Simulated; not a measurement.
# V_C-H (0) in a 80-atom cell of MgB2C2 (Pnnm), part 2 of 2

One charge state (0) of a complex in MgB2C2 (Pnnm), run in a cell of 80 host atoms with 1 C taken out and 1 H put in.

Plane-wave PAW DFT, PBEsol; relaxation and single points of a defect supercell.

So far. Step 2 (Relaxing the atoms, PBEsol): Among the atoms that came to bonding distance: H80–B45 1.24 Å (from 1.70).

## (3) Single point on the relaxed structure

Level of this step: plane-wave PAW DFT, PBEsol; single point of a neutral defect supercell on the structure relaxed with PBEsol.

This run also reports how far each state near the gap is spread, and the spin density at the nuclei.

Input file q0_M1.point/input.yaml:

```yaml
crystal:
  checkpoint: "../q0_M1.relax.run"
  host: checkpoint
basis:
  ecutwfc: 420
  xc_grid: 2
hamiltonian:
  xc: pbesol
kpoints:
  mp_grid: { grid: [1, 1, 1] }
magnetization:
  spin_polarized: true
  initial_magnetization: 1
  spin_locking: { lock_magnetization: hard }
scf:
  occupations: { method: fixed }
  max_iter: 80
output:
  forces: true
  eigenvalues: true
  charged_corrections:
    epsilon: [10.49, 6.47, 9.37]
    static_epsilon: [15.98, 10.31, 13.23]
    defect_position: [0.497092, 0.282568, 0.625]
  eigenstates: { localisation: true }
  populations: true
  efg: {}
checkpoint:
  read: "../q0_M1.relax.run"
  write: "../q0_M1.point.run"
  compress: false
  write_wavefunctions: false
  write_every: 100000
```

Started as:

```bash
$ dft run input.yaml --threads 4 --pin off --max-ram 6594MiB --backend cpu --events-out ev --progress --plain --runs-dir out
```

Numbers of over 12 decimals in the logs are rounded to 6 here.

The log of the run:

```text
[...]
crystal.checkpoint: the structure is that of <dir>, a `relax` run, at its step 23: its result, under pbesol at a charge of 0 e; 80 atoms read, 0 with a starting moment; crystal.structure_sha256 for this input is
[...]
Crystal: 80 atoms, lattice volume = 732.606 Å³
Basis set: ecut = 420 eV, 14317 PW (Γ), exchange–correlation on 120×120×150 points (8 copies of the dense FFT grid, shifted against one another)
Bands: 271, of which v1, the nominal top of the filled ones, is band 191 counted from 1 (190 counted from 0)
Symmetry: 1 space group operations
[...]
k-points: 1
[...]
Stability of the state it starts from, as read at its close in the collinear treatment: not read negative (Ritz values of 1 − χ₀K, real part plus size of imaginary part, from 0.79 to 1.2, by its mixing steps under no symmetry); [...]
Starting moments: Σ|m| = 1 μB on 80 of 80 sites; this step starts from the density that it was given
[...]
SCF iter   1: F=—  HF=-43150.228719 eV  |F-HF|=—  |Δ(HF+E_count)|=         —  Δρ=2.16e-7 (↑2.16e-7 ↓1.86e-7)  dr2=1.41e-9  dr2_m=1.41e-10  M=1.000 μB ∫|m|=1.252 μB  β_m=0.30  ethr=1.16e-12  ⟨swp⟩=3.5  Hψ=1273  notcnv=0
[...]
SCF iter   2: F=-43150.228719 eV  HF=-43150.228719 eV  |F-HF|=8.73e-11  |Δ(HF+E_count)|=  2.18e-11  Δρ=1.57e-7 (↑1.57e-7 ↓1.45e-7)  dr2=4.86e-10  dr2_m=8.95e-11  M=1.000 μB ∫|m|=1.252 μB  ethr=1.00e-12  ⟨swp⟩=1.0  Hψ=550  notcnv=0
SCF 1 converged in 2 iterations: F = -43150.228719 eV  dr2 = 4.86e-10
[...]
SCF converged after 2 iterations
[...]
Magnetization: 1.0000 μB (191.0000 up, 190.0000 down)
Absolute magnetization: 1.2534 μB (∫|ρ↑−ρ↓|, with the PAW one-centre terms)
[...]
Per-site moments (μB) at R_I (Å): [(0.0012579, 0.952819), (0.00100749, 0.949017), (0.000707444, 0.950155), [... 77 left out ...]
Free energy (F): -43150.228719 eV
[...]
Internal energy: -43150.228719 eV  (E = F + TS)
E sigma→0 (E₀):  -43150.228719 eV
Fermi energy:    8.958512 (↑ 8.958512, ↓ 7.763712) eV
[...]
--- Forces (eV/Å), atoms counted from 1 ---
  atom   1  Mg     0.00087571    -0.00109925    -0.00052934
  atom   2  Mg    -0.00291973     0.00182589    -0.00036962
  [... 39 atoms left out ...]
  atom  42  Mg    -0.00582506     0.00246912     0.00059958
  [... 1 atom left out ...]
  atom  44  Mg    -0.00282715     0.00291032     0.00367118
  atom  45  B      0.00497796    -0.01406722    -0.00125741
  [... 6 atoms left out ...]
  atom  52  B     -0.00039161     0.00499051     0.00532121
  [... 3 atoms left out ...]
  atom  56  C      0.00519762    -0.00287884    -0.00219283
  [... 6 atoms left out ...]
  atom  63  Mg     0.00272620     0.00652842    -0.00059077
  [... 7 atoms left out ...]
  atom  71  B     -0.00322672     0.00162014     0.01319243
  [... 4 atoms left out ...]
  atom  76  C      0.00446591     0.00349537     0.00431938
  atom  77  C      0.00419803    -0.00435743    -0.01165337
  [... 2 atoms left out ...]
  atom  80  H     -0.00340191     0.00719179    -0.00031958
  max |Σ_I F_I| component: 4.91e-6 eV/Å
--- PAW observables at the nuclei: V_zz in 10²¹ V/m², potentials from the cell's mean, atoms counted from 1 ---
  [... 82 lines on atoms farther from the defect left out ...]
  atom  42  Mg V_zz =    +1.440843   η = 0.1401   by run symmetry: allowed
            electrostatic potential = -1101.581093 V   contact ρ = 7762.815814 e/Å³   contact ρ_s (e/Å³): all electrons +0.002129, valence +0.003294
  [... 2 lines on atoms farther from the defect left out ...]
  atom  44  Mg V_zz =    -0.362588   η = 0.8774   by run symmetry: allowed
[...]
atom  45  B  V_zz =    +1.885933   η = 0.4993   by run symmetry: allowed
[...]
atom  52  B  V_zz =    -3.030421   η = 0.4885   by run symmetry: allowed
[...]
atom  56  C  V_zz =    +2.556347   η = 0.2187   by run symmetry: allowed
[...]
atom  63  Mg V_zz =    +0.452358   η = 0.7815   by run symmetry: allowed
[...]
atom  71  B  V_zz =    -3.079245   η = 0.3800   by run symmetry: allowed
[...]
atom  76  C  V_zz =    +2.538448   η = 0.1966   by run symmetry: allowed
[...]
atom  77  C  V_zz =    +2.113355   η = 0.4943   by run symmetry: allowed
[...]
atom  80  H  V_zz =    +1.969752   η = 0.0461   by run symmetry: allowed
[...]
--- Band table (eV) ---
[...]
--- Löwdin populations: 80 sites ---
  site symbol       q [e]    m [muB]
     0     Mg      8.3206     0.0011
     1     Mg      8.3178     0.0004
  [... 39 atoms left out ...]
    41     Mg      8.3524     0.0015
  [... 1 atom left out ...]
    43     Mg      8.3635     0.0061
    44      B      3.4259     0.0234
  [... 6 atoms left out ...]
    51      B      3.2070     0.1760
  [... 3 atoms left out ...]
    55      C      4.6022    -0.0113
  [... 6 atoms left out ...]
    62     Mg      8.3625     0.0019
  [... 7 atoms left out ...]
    70      B      3.1920     0.0757
  [... 4 atoms left out ...]
    75      C      4.6051    -0.0066
    76      C      4.6226    -0.0138
  [... 2 atoms left out ...]
    79      H      1.0333    -0.0006
  spilling = 0.005237 (of n_electrons = 381.000000)
```

Wall time 11 s (4 threads of Intel Xeon Platinum 8375C at 2.90GHz (Ice Lake), shared host); peak memory 1.3 GiB; 41 s of CPU time.

States next to the filling edge at the first k-point, on the run's own zero (eigenstates.tsv). The participation number counts the atoms that a state is spread over, of 80; bands count from 0.

```tsv
spin	band	energy (eV)	occupation	participation	largest share on	share
down	184	7.023	1.00	28.2	C79	0.08
down	185	7.063	1.00	26.6	C54	0.11
down	186	7.203	1.00	31.8	C16	0.06
down	187	7.696	1.00	60.8	B45	0.04
down	188	7.710	1.00	31.6	C53	0.04
down	189	7.764	1.00	33.0	B71	0.10
down	190	9.171	0.00	31.1	B71	0.09
down	191	9.193	0.00	37.9	B52	0.06
down	192	9.526	0.00	42.7	B26	0.06
down	193	9.590	0.00	51.8	B12	0.04
down	194	9.740	0.00	39.9	B6	0.08
up	185	7.055	1.00	26.6	C54	0.11
up	186	7.192	1.00	32.2	C36	0.06
up	187	7.681	1.00	55.2	B45	0.05
up	188	7.704	1.00	31.3	C53	0.04
up	189	7.728	1.00	40.1	B71	0.08
up	190	8.959	1.00	29.0	B52	0.10
up	191	9.122	0.00	37.4	B71	0.07
up	192	9.467	0.00	43.3	B65	0.06
up	193	9.532	0.00	51.3	B32	0.04
up	194	9.691	0.00	38.7	B6	0.09
up	195	10.187	0.00	24.3	B71	0.16
```

Under PBEsol at the zone centre alone, the highest filled state is spin up, spread over 29 of 80 atoms, and the lowest empty one, 0.16 eV above it, is spin up, spread over 37 of 80 atoms.

Valence electrons by atom (Löwdin), nearest atoms first, with the excess over far atoms of the same element, which can also hold differences between inequivalent host sites (the log counts sites from 0):

```tsv
atom	distance from the centre (Å)	electrons	excess
B45	1.56	3.426	0.275
H80	1.60	1.033	-
B71	1.78	3.192	0.041
B52	1.83	3.207	0.056
Mg63	2.30	8.362	0.042
Mg44	2.31	8.363	0.043
Mg42	2.41	8.352	0.032
C76	2.68	4.605	-0.028
```

The atoms' spheres hold 0.22 of the 1 μB, none over 0.04 μB.

Contact couplings A = (2/3) μ0 ge μB gN μN ρs / (2S h), for each element's most abundant magnetic isotope:

```tsv
atom	isotope	distance from the centre (Å)	contact spin density (e/Å³)	A (MHz)
B52	11B	1.83	0.193	40.9
B71	11B	1.78	0.0561	11.9
B45	11B	1.56	0.0346	7.4
B46	11B	3.16	0.0321	6.8
C55	13C	4.56	-0.0352	-5.9
C77	13C	2.71	-0.0298	-5.0
B5	11B	5.74	0.0210	4.5
B47	11B	3.62	0.0193	4.1
B25	11B	3.19	0.0192	4.1
C56	13C	2.68	-0.0239	-4.0
```

## (4) A variation

The same structure is run with another model, to see what that does to the forces and levels; the change is named below.

Input file q0_M1.try1/input.yaml:

```yaml
crystal:
  lattice:
    - [4.61704896, 7.1710112, 0.0]
    - [-4.61704896, 7.1710112, 0.0]
    - [0.0, 0.0, 11.06358463]
  atoms:
    - { symbol: Mg, position: [0.00085929, 0.49793096, 0.12403287] }
    - { symbol: Mg, position: [0.50128803, -0.00143987, 0.12402837] }
[... 39 atom lines left out ...]
    - { symbol: Mg, position: [0.50698612, -0.00433326, 0.62358354] }
[... 1 atom line left out ...]
    - { symbol: Mg, position: [0.49518377, 0.50139102, 0.5010502] }
    - { symbol: B, position: [0.29999685, 0.40171606, 0.62441575] }
[... 6 atom lines left out ...]
    - { symbol: B, position: [0.60406344, 0.19090514, 0.48243367] }
[... 3 atom lines left out ...]
    - { symbol: C, position: [0.22388069, 0.49666044, 0.49901981] }
    - { symbol: C, position: [0.72397171, 0.00489413, 0.50098938] }
[... 5 atom lines left out ...]
    - { symbol: Mg, position: [0.49357045, 0.50296436, 0.74674445] }
[... 7 atom lines left out ...]
    - { symbol: B, position: [0.59846206, 0.19040891, 0.76371286] }
[... 2 atom lines left out ...]
    - { symbol: C, position: [0.5015391, 0.28597472, 0.87511571] }
[... 1 atom line left out ...]
    - { symbol: C, position: [0.22268924, 0.49665484, 0.74947115] }
    - { symbol: C, position: [0.7225202, 0.00524093, 0.74715207] }
[... 2 atom lines left out ...]
    - { symbol: H, position: [0.3266082, 0.2478132, 0.62432439] }
  host:
    repeats: [1, 1, 4]
    atoms:
      - { symbol: Mg, position: [0.0, 0.5, 0.5] }
      - { symbol: Mg, position: [0.5, 0.0, 0.5] }
      # ... 18 more atoms of the perfect host
basis:
  ecutwfc: 420
  xc_grid: 2
hamiltonian:
  xc: pbesol
  dispersion: d3bjatm
kpoints:
  mp_grid: { grid: [1, 1, 1] }
magnetization:
  spin_polarized: true
  initial_magnetization: 1
  spin_locking: { lock_magnetization: hard }
scf:
  occupations: { method: fixed }
  max_iter: 80
output:
  forces: true
  eigenvalues: true
  charged_corrections:
    epsilon: [10.49, 6.47, 9.37]
    static_epsilon: [15.98, 10.31, 13.23]
    defect_position: [0.497092, 0.282568, 0.625]
```

The log of the run:

```text
[...]
Crystal: 80 atoms, lattice volume = 732.606 Å³
Basis set: ecut = 420 eV, 14317 PW (Γ), exchange–correlation on 120×120×150 points (8 copies of the dense FFT grid, shifted against one another)
Bands: 271, of which v1, the nominal top of the filled ones, is band 191 counted from 1 (190 counted from 0)
Symmetry: 1 space group operations
[...]
k-points: 1
[...]
Starting moments: Σ|m| = 1 μB on 80 of 80 sites
[...]
SCF iter   1: F=—  HF=-43196.858468 eV  |F-HF|=—  |Δ(HF+E_count)|=         —  Δρ=5.43e-2 (↑5.30e-2 ↓5.43e-2)  dr2=1.03e2  dr2_m=2.54e-2  M=1.000 μB ∫|m|=1.006 μB  β_m=0.30  ethr=3.10e-3  ⟨swp⟩=5.0  Hψ=1890  notcnv=0  defer=152
[...]
SCF iter  11: F=-43162.334430 eV  HF=-43162.334430 eV  |F-HF|=7.37e-9  |Δ(HF+E_count)|=   2.19e-7  Δρ=1.04e-6 (↑1.02e-6 ↓1.04e-6)  dr2=3.50e-8  dr2_m=1.46e-10  M=1.000 μB ∫|m|=1.252 μB  ethr=2.62e-11  ⟨swp⟩=17.0  Hψ=3663  notcnv=0
SCF 1 converged in 11 iterations: F = -43162.334430 eV  dr2 = 3.50e-8
[...]
SCF converged after 11 iterations
[...]
Magnetization: 1.0000 μB (191.0000 up, 190.0000 down)
Absolute magnetization: 1.2534 μB (∫|ρ↑−ρ↓|, with the PAW one-centre terms)
[...]
Per-site moments (μB) at R_I (Å): [(0.00125788, 0.952819), (0.00100744, 0.949017), (0.00070737, 0.950155), [... 77 left out ...]
Free energy (F): -43162.334430 eV
[...]
Internal energy: -43162.334430 eV  (E = F + TS)
E sigma→0 (E₀):  -43162.334430 eV
Fermi energy:    8.958507 (↑ 8.958507, ↓ 7.763721) eV
[...]
--- Forces (eV/Å), atoms counted from 1 ---
  atom   1  Mg     0.00059942    -0.00130306    -0.00047710
  atom   2  Mg    -0.00271536     0.00157823    -0.00035101
  [... 39 atoms left out ...]
  atom  42  Mg    -0.00673103     0.00318523     0.00057555
  [... 1 atom left out ...]
  atom  44  Mg    -0.00210875     0.00196016     0.00376525
  atom  45  B      0.00432381    -0.01263179    -0.00126674
  [... 6 atoms left out ...]
  atom  52  B     -0.00097923     0.00354595     0.00537936
  [... 3 atoms left out ...]
  atom  56  C      0.00461590    -0.00383805    -0.00231678
  [... 6 atoms left out ...]
  atom  63  Mg     0.00369915     0.00549449    -0.00073441
  [... 7 atoms left out ...]
  atom  71  B     -0.00377573     0.00024784     0.01310536
  [... 4 atoms left out ...]
  atom  76  C      0.00390830     0.00256457     0.00442186
  atom  77  C      0.00357477    -0.00547433    -0.01169155
  [... 2 atoms left out ...]
  atom  80  H     -0.00425342     0.00581885    -0.00032861
  max |Σ_I F_I| component: 1.54e-5 eV/Å
--- Band table (eV) ---
[...]
```

It took 11 s on 4 threads; peak memory 1.4 GiB.

The change under test: hamiltonian.dispersion = "d3bjatm". Keys that steer the run, such as step limits, occupations and the start, can differ too, as the input shows.

The dispersion term adds to the total energy, which moves by -12.11 eV. The largest force component is 0.013 eV/Å, against 0.014 at the end of the first run.

From the caveats of place-levels on the PBEsol run of this state at the zone centre alone, each cut to its opening words:

- charge 0 (1 μB): its only k-point is the zone centre, where a defect's energies can be off by tenths of an eV or more
- charge 0 (1 μB): the far atoms show a dipole or second moment of the defect's charge, for which the correction takes or leaves out 0.112 eV: further moments aren't read, and [...]
- charge 0 (1 μB): its displacements don't fall off away from the defect: farther atoms stand 0.022 Å off the host's places

## (5) What came out

```
charge                                                                 : 0
total moment                                                           : 1.00 μB, locked in the input
energy gained in the first finished relaxation of this state as set up : 7.75 eV, from the start as set up
largest displacement from the places given at the start                : 1.67 Å
atoms nearest to the centre                                            : B 1.56, H 1.60, B 1.78, B 1.83, Mg 2.30, Mg 2.31 Å
highest filled state at the first k-point                              : spin up, spread over 29 of 80 atoms
lowest empty state at the first k-point                                : 0.16 eV above it, spin up, spread over 37 of 80 atoms
```

What this shows: At charge 0 the cell relaxes by 7.75 eV from its start (a figure that depends in part on that start) in its first finished relaxation; after the last one (PBEsol) atoms stand up to 1.67 Å from the places given at the start; at the first k-point the highest filled state is spread over 29 of 80 atoms and the lowest empty one lies 0.16 eV above it. place-levels (PBEsol) holds charge 0 at 1 μB, and puts (+1/0) at 0.88 eV above the valence top, with a gap of 1.29 eV. The energy fell by 7.755 eV from the randomly displaced start; against the sites as typed, H80 ends farthest off, by 1.67 Å, once the mean shift is taken out. Under PBEsol the spin or a carrier reads as spread out; as far as it is, those hyperfine couplings shrink as the cell grows and aren't those of a centre alone. Limits: sampling at the zone centre alone can move energies of charged and open-shell states by tenths of an eV or more in cells of this size; the images are only 8.5 Å apart; PBEsol makes the gap too small and tends to spread out bound carriers.

[Logs are printed without paths, hosts, clocks, repeated set-up lines and the standing remarks that a program may print on its own settings, such as how far it seeks lower states.]

[Hosts, paths, dates, database ids (printed as entryN), source tags and the programs' standing remarks are cut or masked in the printed files.]

[A defect's name tells the site on which it was built; relaxed atoms can leave that site.]

[For some hosts the program warned that the k-mesh of the response run may be too coarse for force constants and the static dielectric constant; such warnings are not shown here.]
